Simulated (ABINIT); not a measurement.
**A GW run on AlAs (F-43m) in ABINIT, with inputs changed**

Aim: change inputs of a GW run on AlAs (F-43m) and see what moves.

Main program and level: ABINIT 10.8.3; PBE and many-body steps on it, plane waves.

Most raw output is cut from this account.

**1. The structure**

The structure is cubic, space group F-43m (No. 216). Conventional cell: a = 5.661 Å, b = 5.661 Å, c = 5.661 Å, α = 90.00°, β = 90.00°, γ = 90.00°. Nearest to Al lie 4 As at 2.45 Å. Nearest to As lie 4 Al at 2.45 Å. Farther neighbours are not listed.

Coordinates:

```cif
data_structure
_symmetry_space_group_name_H-M 'P 1'
_symmetry_Int_Tables_number 1
_cell_length_a 4.0028
_cell_length_b 4.0028
_cell_length_c 4.0028
_cell_angle_alpha 60.000
_cell_angle_beta 60.000
_cell_angle_gamma 60.000
_cell_volume 45.35
loop_
_atom_site_label
_atom_site_type_symbol
_atom_site_fract_x
_atom_site_fract_y
_atom_site_fract_z
_atom_site_occupancy
Al1 Al 0.00000 0.00000 0.00000 1
As2 As 0.25000 0.25000 0.25000 1
```

The cell and positions come from the Crystallography Open Database and are kept as given unless a step says otherwise.

**2. Screening, 6×6×6 mesh, 144 bands, screening to 190.5 eV**

This step: ABINIT 10.8.3; RPA screening on PBE, plane waves, norm-conserving pseudopotentials.

The RPA dielectric matrix is built and inverted for each q.

run.abi reads:

```
acell 3*1.0 Angstrom
rprim 
  -0.000000000000 2.830400000000 2.830400000000
  2.830400000000 0.000000000000 2.830400000000
  2.830400000000 2.830400000000 0.000000000000
ntypat 2
znucl 13 33
natom 2
typat 1 2
xred 
  0.000000000000 0.000000000000 0.000000000000
  0.250000000000 0.250000000000 0.250000000000
pp_dirpath "pseudos"
pseudos "Al.upf, As.upf"
ecut 38
ngkpt 6 6 6
nshiftk 1
shiftk 0 0 0
kptopt 1
chksymbreak 0
istwfk *1
occopt 1
irdwfk 1
optdriver 3
nband 144
ecuteps 7
inclvkb 2
awtr 1
symchi 1
indata_prefix "in"
outdata_prefix "out"
tmpdata_prefix "tmp"
```

Launch:

```console
$ OMP_NUM_THREADS=1 mpirun -n 4 abinit run.abi > log
```

Elapsed: 8.7 min, on 4 MPI ranks of Intel Xeon Platinum 8259CL at 2.50GHz (Skylake/Cascade Lake), shared host; peak memory 1.8 GiB; 35 min of CPU time.

This step gave:

| Property | Result |
| --- | --- |
| ε∞ with local fields, on this mesh, along the program's q direction | 10.14 |
| the same without local fields | 11.50 |
| plasma frequency | 23.39 eV |
| plane waves in the screening matrix | 283 |

Local fields lower ε∞ by 12 %.

**3. Base**

The self-energy is evaluated for the states that the input lists, and the levels follow from it, in one-shot runs by the linearised quasiparticle equation.

This step: G0W0 on PBE, plane waves, norm-conserving pseudopotentials.

run.abi, as its differences from that of step 2:

```diff
@@ -23,8 +23,17 @@
 irdwfk 1
-optdriver 3
+optdriver 4
 nband 144
+gwcalctyp 0
+ecutsigx 38
+symsigma 1
+nkptgw 2
+kptgw 
+  0.0000000000 0.0000000000 0.0000000000
+  0.5000000000 0.5000000000 0.0000000000
+bdgw 
+  7 13
+  8 11
 ecuteps 7
-inclvkb 2
-awtr 1
-symchi 1
+irdscr 1
+ppmodel 1
 indata_prefix "in"
```

Elapsed: 55 s, on 4 MPI ranks; peak memory 1.8 GiB; 3.7 min of CPU time.

This step gave:

* G0W0 gap on the points computed: 2.501 eV
* starting gap on the mesh: 1.436 eV
* k of the valence top: 0, 0, 0
* k of the conduction bottom: 0.5, 0.5, 0
* Z at the valence top: 0.781
* Z at the conduction bottom: 0.8
* least direct G0W0 gap on the computed points: 3.101 eV

The gap on the mesh goes from 1.44 eV to 2.50 eV, a correction of +1.06 eV.

**4. Coulomb singularity**

run.abi, as its differences from that of step 3:

```diff
@@ -38,2 +38,3 @@
 ppmodel 1
+gw_icutcoul 7
 indata_prefix "in"
```

The job ended after 46 s (4 MPI ranks; peak memory 1.8 GiB).

This step gave:

* G0W0 gap on the points computed: 2.502 eV
* starting gap on the mesh: 1.436 eV
* k of the valence top: 0, 0, 0
* k of the conduction bottom: 0.5, 0.5, 0
* Z at the valence top: 0.781
* Z at the conduction bottom: 0.8
* least direct G0W0 gap on the computed points: 3.102 eV

Against G0W0 in ABINIT (6×6×6 mesh, 144 bands, screening to 190.5 eV, Godby-Needs plasmon pole), the gap moves by +0.001 eV.

**5. The runs together**

Times are wall times on 4 MPI ranks of Intel Xeon Platinum 8259CL at 2.50GHz (Skylake/Cascade Lake), shared host, good to a factor of about two. A run's time includes the screening step that it read.

```csv
run,mesh,bands,screening cutoff (eV),DFT gap (eV),gap on the mesh (eV),direct (eV),ε∞ used,time
base,6×6×6,144,190.5,1.436,2.501,3.101,10.14,9.6 min
Coulomb singularity,6×6×6,144,190.5,1.436,2.502,3.102,10.14,9.5 min
```

**6. Outcome**

```yaml
base: 2.501 eV
coulomb_singularity: 2.502 eV
known_limits: not at the basis limit; exchange with frozen shells missing; no spin-orbit coupling
```

In words: Coulomb singularity: no change against base (keys changed: gw_icutcoul). Bands and cutoff are finite, so the gap is not at the basis limit. The miss can reach some tenths of an eV and take either sign; the mesh is an error of its own. In the G0W0 runs levels were corrected at 2 k points alone, so a gap called «on the mesh» is the least over those, and an edge elsewhere would be missed. The norm-conserving file of at least one element keeps a d shell over frozen s and p shells of the same row. Exchange with those shells is missing from the self-energy, an error of 0.3 to 0.9 eV in cases checked, whose sign depends on which edge lies on those atoms. The many-body steps are scalar-relativistic: spin-orbit coupling is not in them.

[Paths, hosts, dates, memory and timing lines, banners, echoed tables and standing remarks are left out of the program output.]

[Logs are printed without paths, hosts, clocks, repeated set-up lines and the standing remarks that a program may print on its own settings, such as how far it seeks lower states.]

[Runs of the session that timed out or met a known fault of the program may be left out.]

[Hosts, paths, dates, database ids (printed as entryN), source tags and the programs' standing remarks are cut or masked in the printed files.]

[G0W0 gaps are taken among the corrected bands and points alone; a level outside them can change the order at an edge.]

[Where the unnamed code stands beside ABINIT at settings called matched, ABINIT's density can come from a denser mesh and the files from another edition; pairs whose starting gaps differed by over 0.03 eV were left out, so agreement reads better than it is.]
